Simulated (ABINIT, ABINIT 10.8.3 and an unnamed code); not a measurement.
**Do two plane-wave codes agree on NaHF2 (R-3m)?**

Aim: repeat a many-body step on NaHF2 (R-3m) in a second program.

Main program and level: ABINIT 10.8.3 and the unnamed code; PBEsol and many-body steps on it, plane waves.

## (1) The structure

It takes space group R-3m (No. 166, trigonal). The conventional cell has a = 3.474 Å, b = 3.474 Å, c = 13.750 Å, α = 90.00°, β = 90.00°, γ = 120.00°. Nearest to Na lie 6 F at 2.32 Å. Nearest to H lie 2 F at 1.13 Å. Nearest to F lie 1 H at 1.13 Å and 3 Na at 2.32 Å. Farther neighbours and most contacts between anions are not listed.

The cell and positions come from the Crystallography Open Database and are kept as given unless a step says otherwise.

## (2) Empty states on the mesh, 4×4×4 mesh, 97 bands

This step: ABINIT 10.8.3; DFT, PBEsol, plane waves, norm-conserving pseudopotentials.

The sums over transitions need many empty states on a uniform mesh; this step solves for them.

Input file run.abi:

```
acell 3*1.0 Angstrom
rprim 
  1.737000000015 1.002857417591 4.583333333300
  -1.737000000015 1.002857417591 4.583333333300
  -0.000000000000 -2.005714835182 4.583333333300
ntypat 3
znucl 11 1 9
natom 4
typat 1 2 3 3
xred 
  0.000000000000 0.000000000000 0.000000000000
  0.500000000000 0.500000000000 0.500000000000
  0.417600000000 0.417600000000 0.417600000000
  0.582400000000 0.582400000000 0.582400000000
pp_dirpath "pseudos"
pseudos "Na.upf, H.upf, F.upf"
ecut 38
ngkpt 4 4 4
nshiftk 1
shiftk 0 0 0
kptopt 1
chksymbreak 0
iscf -2
irdden 1
istwfk *1
nband 97
nbdbuf 8
tolwfr 1e-09
nstep 60
prtvol 0
indata_prefix "in"
outdata_prefix "out"
tmpdata_prefix "tmp"
```

Run with:

```console
> OMP_NUM_THREADS=1 mpirun -n 4 abinit run.abi > log
```

Numbers of over 12 decimals in the logs are rounded to 6 here.

The program printed:

```text
.Version 10.8.3 of ABINIT. v10.8.2 released Aug 2026.

 Symmetries : space group R-3 m (#166); Bravais hR (rhombohedral)
[... echo of the input left out ...]
== DATASET  1 ==================================================================
-   mpi_nproc: 4, omp_nthreads: 1 (-1 if OMP is not activated)

--- !DatasetInfo
iteration_state: {dtset: 1, }
dimensions: {natom: 4, nkpt: 13, mband: 97, nsppol: 1, nspinor: 1, nspden: 1, mpw: 3640, }
cutoff_energies: {ecut:  38.0, pawecutdg:  -1.0, }
[...]
2.50579    2.50579    2.60273    2.60273    2.66265    2.66265    2.67833    2.71609
   2.71609    2.73424    2.73741    2.75119    2.75468    2.81107    2.81107    2.86330
   2.86336
 prteigrs : prtvol=0 or 1, do not print more k-points.

== END DATASET(S) ==============================================================
================================================================================

 -outvars: echo values of variables after computation  --------
            nband          97
             nkpt          13
          spgroup         166
 [... the other variables as echoed above ...]

 Calculation completed.
```

It took 34 s on 4 MPI ranks of Intel Xeon 6975P-C (Granite Rapids), shared host; peak memory 0.42 GiB; 2.2 min of CPU time.

This step gave:

```yaml
gap: 6.931 eV
k_of_the_valence_top: 0.5, 0.5, 0.5
k_of_the_conduction_bottom: 0, 0, 0
least_direct_gap: 7.132 eV
k_points_computed: 13
lowest_point_of_the_top_converged_band_above_the_valence_top: 76.3116 eV
```

On this mesh the gap is 6.931 eV.

The density comes from a self-consistent run that is not shown.

## (3) Screening, 4×4×4 mesh, 43 bands, screening to 114.3 eV

The RPA dielectric matrix is built and inverted for each q.

This step: RPA screening on PBEsol, plane waves, norm-conserving pseudopotentials.

Changes to run.abi since step 2:

```diff
@@ -22,10 +22,11 @@
 chksymbreak 0
-iscf -2
-irdden 1
 istwfk *1
-nband 97
-nbdbuf 8
-tolwfr 1e-09
-nstep 60
-prtvol 0
+occopt 1
+irdwfk 1
+optdriver 3
+nband 43
+ecuteps 4.2
+inclvkb 2
+awtr 1
+symchi 1
 indata_prefix "in"
```

The program printed:

```text
.Version 10.8.3 of ABINIT. v10.8.2 released Aug 2026.

 Symmetries : space group R-3 m (#166); Bravais hR (rhombohedral)
[... echo of the input left out ...]
== DATASET  1 ==================================================================
-   mpi_nproc: 4, omp_nthreads: 1 (-1 if OMP is not activated)

--- !DatasetInfo
iteration_state: {dtset: 1, }
dimensions: {natom: 4, nkpt: 13, mband: 43, nsppol: 1, nspinor: 1, nspden: 1, mpw: 3640, }
cutoff_energies: {ecut:  38.0, pawecutdg:  -1.0, }
electrons: {nelect:   2.40000000E+01, charge:   0.00000000E+00, occopt:   1.00000000E+00, tsmear:   1.00000000E-02, }

 SCREENING: Calculation of the susceptibility and dielectric matrices

 Based on a program developped by R.W. Godby, V. Olevano, G. Onida, and L. Reining.
 Incorporated in ABINIT by V. Olevano, G.-M. Rignanese, and M. Torrent.
.Using double precision arithmetic ; gwpc =  8

[... cell and pseudopotentials left out ...]
--------------------------------------------------------------------------------

 ==== K-mesh for the wavefunctions ====
 Number of points in the irreducible wedge :    13
[... list of points left out ...]
 Together with 12 symmetry operations and time-reversal symmetry
 yields    64 points in the full Brillouin Zone.

 ==== Q-mesh for the screening function ====
 Number of points in the irreducible wedge :    13
[... list of points left out ...]
 Together with 12 symmetry operations and time-reversal symmetry
 yields    64 points in the full Brillouin Zone.

 setmesh: FFT mesh size selected  =    36x   36x   36
          total number of points  =        46656

 vcoul_init : cutoff-mode = AUXILIARY_FUNCTION
 q-points for optical limit:   1
     1)      0.000010    0.000020    0.000030

- screening: taking advantage of time-reversal symmetry
- Maximum band index for partially occupied states nbvw = 12
- Remaining bands to be divided among processors   nbcw = 31
- Number of bands treated by each node ~7

 Number of electrons calculated from density =   24.0000; Expected =   24.0000
 average of density, n =  0.074241
 r_s =    1.4760
 omega_plasma =   26.2831 [eV]

 calculating chi0 at frequencies [eV] :
  1    0.000000E+00    0.000000E+00
  2    0.000000E+00    2.628313E+01

--------------------------------------------------------------------------------
  q-point number  1        q = ( 0.000000, 0.000000, 0.000000) [r.l.u.]
--------------------------------------------------------------------------------
[... chi0 elements left out ...]
 For q-point:  0.000010 0.000020 0.000030
  dielectric constant =   1.6556
  dielectric constant without local fields =   1.7305

  Average fulfillment of the sum rule on Im[epsilon] for q-point    1 :     28.09  [%]
[... wings left out ...]
  q-point number  2        q = ( 0.250000, 0.000000, 0.000000) [r.l.u.]
--------------------------------------------------------------------------------
[... chi0 elements left out ...]
  Average fulfillment of the sum rule on Im[epsilon] for q-point    2 :     38.01  [%]

 [... 11 further q-points ...]
```

Run time: 37 s. Hardware: 4 MPI ranks; peak memory 1.2 GiB.

This step gave:

```yaml
eps_infinity_with_local_fields_on_this_mesh_along_the_program_s_q_direction: 1.656
the_same_without_local_fields: 1.730
plasma_frequency: 26.28 eV
plane_waves_in_the_screening_matrix: 115
```

Local fields lower ε∞ by 4 %.

## (4) ABINIT, norm-conserving, Godby-Needs plasmon pole

The self-energy is evaluated for the states that the input lists, and the levels follow from it, in one-shot runs by the linearised quasiparticle equation.

This step: G0W0 on PBEsol, plane waves, norm-conserving pseudopotentials.

Changes to run.abi since step 3:

```diff
@@ -25,8 +25,17 @@
 irdwfk 1
-optdriver 3
+optdriver 4
 nband 43
+gwcalctyp 0
+ecutsigx 38
+symsigma 1
+nkptgw 2
+kptgw 
+  0.5000000000 0.5000000000 0.5000000000
+  0.0000000000 0.0000000000 0.0000000000
+bdgw 
+  11 14
+  10 14
 ecuteps 4.2
-inclvkb 2
-awtr 1
-symchi 1
+irdscr 1
+ppmodel 1
 indata_prefix "in"
```

The program printed:

```text
.Version 10.8.3 of ABINIT. v10.8.2 released Aug 2026.

 Symmetries : space group R-3 m (#166); Bravais hR (rhombohedral)
[... echo of the input left out ...]
== DATASET  1 ==================================================================
-   mpi_nproc: 4, omp_nthreads: 1 (-1 if OMP is not activated)

--- !DatasetInfo
iteration_state: {dtset: 1, }
dimensions: {natom: 4, nkpt: 13, mband: 43, nsppol: 1, nspinor: 1, nspden: 1, mpw: 3640, }
cutoff_energies: {ecut:  38.0, pawecutdg:  -1.0, }
electrons: {nelect:   2.40000000E+01, charge:   0.00000000E+00, occopt:   1.00000000E+00, tsmear:   1.00000000E-02, }

 SIGMA: Calculation of the GW corrections

 Based on a program developped by R.W. Godby, V. Olevano, G. Onida, and L. Reining.
 Incorporated in ABINIT by V. Olevano, G.-M. Rignanese, and M. Torrent.
.Using double precision arithmetic ; gwpc =  8

[... cell and pseudopotentials left out ...]
--------------------------------------------------------------------------------

 ==== K-mesh for the wavefunctions ====
 Number of points in the irreducible wedge :    13
[... list of points left out ...]
 Together with 12 symmetry operations and time-reversal symmetry
 yields    64 points in the full Brillouin Zone.

 ==== Q-mesh for screening function ====
 Number of points in the irreducible wedge :    13
[... list of points left out ...]
 Together with 12 symmetry operations and time-reversal symmetry
 yields    64 points in the full Brillouin Zone.

 vcoul_init : cutoff-mode = AUXILIARY_FUNCTION
 q-points for optical limit:   1
     1)      0.000010    0.000020    0.000030
 setmesh: FFT mesh size selected  =    54x   54x   54
          total number of points  =       157464

 Number of electrons calculated from density =   24.0000; Expected =   24.0000
 average of density, n =  0.074241
 r_s =    1.4760
 omega_plasma =   26.2831 [eV]

 === KS Band Gaps ===
  >>>> For spin  1
   Minimum direct gap =   7.1316 [eV], located at k-point      :   0.0000  0.0000  0.0000
   Fundamental gap    =   6.9313 [eV], Top of valence bands at :   0.5000  0.5000  0.5000
                                       Bottom of conduction at :   0.0000  0.0000  0.0000
 SIGMA fundamental parameters:
 PLASMON POLE MODEL  1
 number of plane-waves for SigmaX                 3607
 number of plane-waves for SigmaC and W            115
 number of plane-waves for wavefunctions          3607
 number of bands                                    43
 number of independent spin polarizations            1
 number of spinorial components                      1
 number of k-points in IBZ                          13
 number of q-points in IBZ                          13
 number of symmetry operations                      12
 number of k-points in BZ                           64
 number of q-points in BZ                           64
 number of frequencies for dSigma/dE                 9
 frequency step for dSigma/dE [eV]                0.25
 number of omega for Sigma on real axis              0
 max omega for Sigma on real axis  [eV]           0.00
 zcut for avoiding poles [eV]                     0.10

 EPSILON^-1 parameters (SCR file):
 dimension of the eps^-1 matrix on file            115
 dimension of the eps^-1 matrix used               115
 number of plane-waves for wavefunctions          3607
 number of bands                                    43
 number of q-points in IBZ                          13
 number of frequencies                               2
 number of real frequencies                          1
 number of imag frequencies                          1

 matrix elements of self-energy operator (all in [eV])

 Perturbative Calculation

--- !SelfEnergy_ee
iteration_state: {dtset: 1, }
kpoint     : [   0.500,    0.500,    0.500, ]
spin       : 1
KS_gap     :    8.690
QP_gap     :   13.281
Delta_QP_KS:    4.591
data: !SigmaeeData |
     Band     E0 <VxcDFT>   SigX SigC(E0)      Z dSigC/dE  Sig(E)    E-E0       E
       11  -3.442 -22.457 -30.582   4.650   0.834  -0.199 -25.355  -2.898  -6.340
       12  -3.442 -22.457 -30.582   4.650   0.834  -0.199 -25.355  -2.898  -6.340
       13   5.248  -7.722  -3.833  -2.040   0.915  -0.093  -6.029   1.693   6.941
       14   6.328 -10.325  -5.836  -2.083   0.906  -0.103  -8.145   2.180   8.508

--- !SelfEnergy_ee
iteration_state: {dtset: 1, }
kpoint     : [   0.000,    0.000,    0.000, ]
spin       : 1
KS_gap     :    7.132
QP_gap     :   11.471
Delta_QP_KS:    4.339
data: !SigmaeeData |
     Band     E0 <VxcDFT>   SigX SigC(E0)      Z dSigC/dE  Sig(E)    E-E0       E
       10  -3.668 -22.031 -30.205   4.627   0.834  -0.199 -24.988  -2.957  -6.625
       11  -3.668 -22.031 -30.205   4.627   0.834  -0.199 -24.988  -2.957  -6.625
       12  -3.642 -23.108 -30.379   4.129   0.843  -0.186 -25.756  -2.649  -6.291
       13   3.489  -8.257  -4.342  -2.070   0.916  -0.092  -6.567   1.690   5.179
       14   9.789  -7.583  -3.079  -2.286   0.914  -0.094  -5.556   2.027  11.816

== END DATASET(S) ==============================================================
================================================================================

 -outvars: echo values of variables after computation  --------
           etotal      0.0000000000E+00
            nband          43
             nkpt          13
          spgroup         166
 [... the other variables as echoed above ...]

 Calculation completed.
```

Elapsed: 4.2 s, on 4 MPI ranks; peak memory 0.64 GiB; 16 s of CPU time.

This step gave:

```yaml
g0w0_gap_on_the_points_computed: 11.47 eV
starting_gap_on_the_mesh: 6.931 eV
k_of_the_valence_top: 0, 0, 0
k_of_the_conduction_bottom: 0, 0, 0
z_at_the_valence_top: 0.843
z_at_the_conduction_bottom: 0.916
least_direct_g0w0_gap_on_the_computed_points: 11.47 eV
```

The gap on the mesh goes from 6.93 eV to 11.47 eV, a correction of +4.54 eV.

## (5) Screening, 4×4×4 mesh, 43 bands, screening to 114.3 eV

This step: RPA screening on PBEsol, plane waves, norm-conserving pseudopotentials.

Changes to run.abi since step 4:

```diff
@@ -25,17 +25,14 @@
 irdwfk 1
-optdriver 4
+optdriver 3
 nband 43
-gwcalctyp 0
-ecutsigx 38
-symsigma 1
-nkptgw 2
-kptgw 
-  0.5000000000 0.5000000000 0.5000000000
-  0.0000000000 0.0000000000 0.0000000000
-bdgw 
-  11 14
-  10 14
 ecuteps 4.2
-irdscr 1
-ppmodel 1
+inclvkb 2
+awtr 1
+symchi 1
+gwcalctyp 2
+nfreqre 16
+freqremax 40 eV
+nfreqim 8
+spmeth 1
+nomegasf 120
 indata_prefix "in"
```

The program printed:

```text
.Version 10.8.3 of ABINIT. v10.8.2 released Aug 2026.

 Symmetries : space group R-3 m (#166); Bravais hR (rhombohedral)
[... echo of the input left out ...]
== DATASET  1 ==================================================================
-   mpi_nproc: 4, omp_nthreads: 1 (-1 if OMP is not activated)

--- !DatasetInfo
iteration_state: {dtset: 1, }
dimensions: {natom: 4, nkpt: 13, mband: 43, nsppol: 1, nspinor: 1, nspden: 1, mpw: 3640, }
cutoff_energies: {ecut:  38.0, pawecutdg:  -1.0, }
electrons: {nelect:   2.40000000E+01, charge:   0.00000000E+00, occopt:   1.00000000E+00, tsmear:   1.00000000E-02, }

 SCREENING: Calculation of the susceptibility and dielectric matrices

 Based on a program developped by R.W. Godby, V. Olevano, G. Onida, and L. Reining.
 Incorporated in ABINIT by V. Olevano, G.-M. Rignanese, and M. Torrent.
.Using double precision arithmetic ; gwpc =  8

[... cell and pseudopotentials left out ...]
--------------------------------------------------------------------------------

 ==== K-mesh for the wavefunctions ====
 Number of points in the irreducible wedge :    13
[... list of points left out ...]
 Together with 12 symmetry operations and time-reversal symmetry
 yields    64 points in the full Brillouin Zone.

 ==== Q-mesh for the screening function ====
 Number of points in the irreducible wedge :    13
[... list of points left out ...]
 Together with 12 symmetry operations and time-reversal symmetry
 yields    64 points in the full Brillouin Zone.

 setmesh: FFT mesh size selected  =    36x   36x   36
          total number of points  =        46656

 vcoul_init : cutoff-mode = AUXILIARY_FUNCTION
 q-points for optical limit:   1
     1)      0.000010    0.000020    0.000030

- screening: taking advantage of time-reversal symmetry
- Maximum band index for partially occupied states nbvw = 12
- Remaining bands to be divided among processors   nbcw = 31
- Number of bands treated by each node ~7

 Number of electrons calculated from density =   24.0000; Expected =   24.0000
 average of density, n =  0.074241
 r_s =    1.4760
 omega_plasma =   26.2831 [eV]

 calculating chi0 at frequencies [eV] :
  1    0.000000E+00    0.000000E+00
  2    2.666667E+00    0.000000E+00
  3    5.333333E+00    0.000000E+00
[...]
23    0.000000E+00    6.693856E+01
 24    0.000000E+00    9.425021E+01

--------------------------------------------------------------------------------
  q-point number  1        q = ( 0.000000, 0.000000, 0.000000) [r.l.u.]
--------------------------------------------------------------------------------
[... chi0 elements left out ...]
  [... further frequencies ...]

 No. of calculated frequencies >  15, stop printing
 For q-point:  0.000010 0.000020 0.000030
  dielectric constant =   1.6568
  dielectric constant without local fields =   1.7318

  Average fulfillment of the sum rule on Im[epsilon] for q-point    1 :     28.09  [%]
[... wings left out ...]
  q-point number  2        q = ( 0.250000, 0.000000, 0.000000) [r.l.u.]
--------------------------------------------------------------------------------
[... chi0 elements left out ...]
  [... further frequencies ...]

 No. of calculated frequencies >  15, stop printing
  Average fulfillment of the sum rule on Im[epsilon] for q-point    2 :     38.02  [%]

 [... 11 further q-points ...]
```

The job ended after 34 s (4 MPI ranks; peak memory 1.3 GiB).

This step gave:

```yaml
eps_infinity_with_local_fields_on_this_mesh_along_the_program_s_q_direction: 1.657
the_same_without_local_fields: 1.732
plasma_frequency: 26.28 eV
plane_waves_in_the_screening_matrix: 115
```

[end of part 1 of 2]

[Paths, hosts, dates, memory and timing lines, banners, echoed tables and standing remarks are left out of the program output.]

[Logs are printed without paths, hosts, clocks, repeated set-up lines and the standing remarks that a program may print on its own settings, such as how far it seeks lower states.]

[Runs of the session that timed out or met a known fault of the program may be left out.]

[Hosts, paths, dates, database ids (printed as entryN), source tags and the programs' standing remarks are cut or masked in the printed files.]

[G0W0 gaps are taken among the corrected bands and points alone; a level outside them can change the order at an edge.]

[Where the unnamed code stands beside ABINIT at settings called matched, ABINIT's density can come from a denser mesh and the files from another edition; pairs whose starting gaps differed by over 0.03 eV were left out, so agreement reads better than it is.]
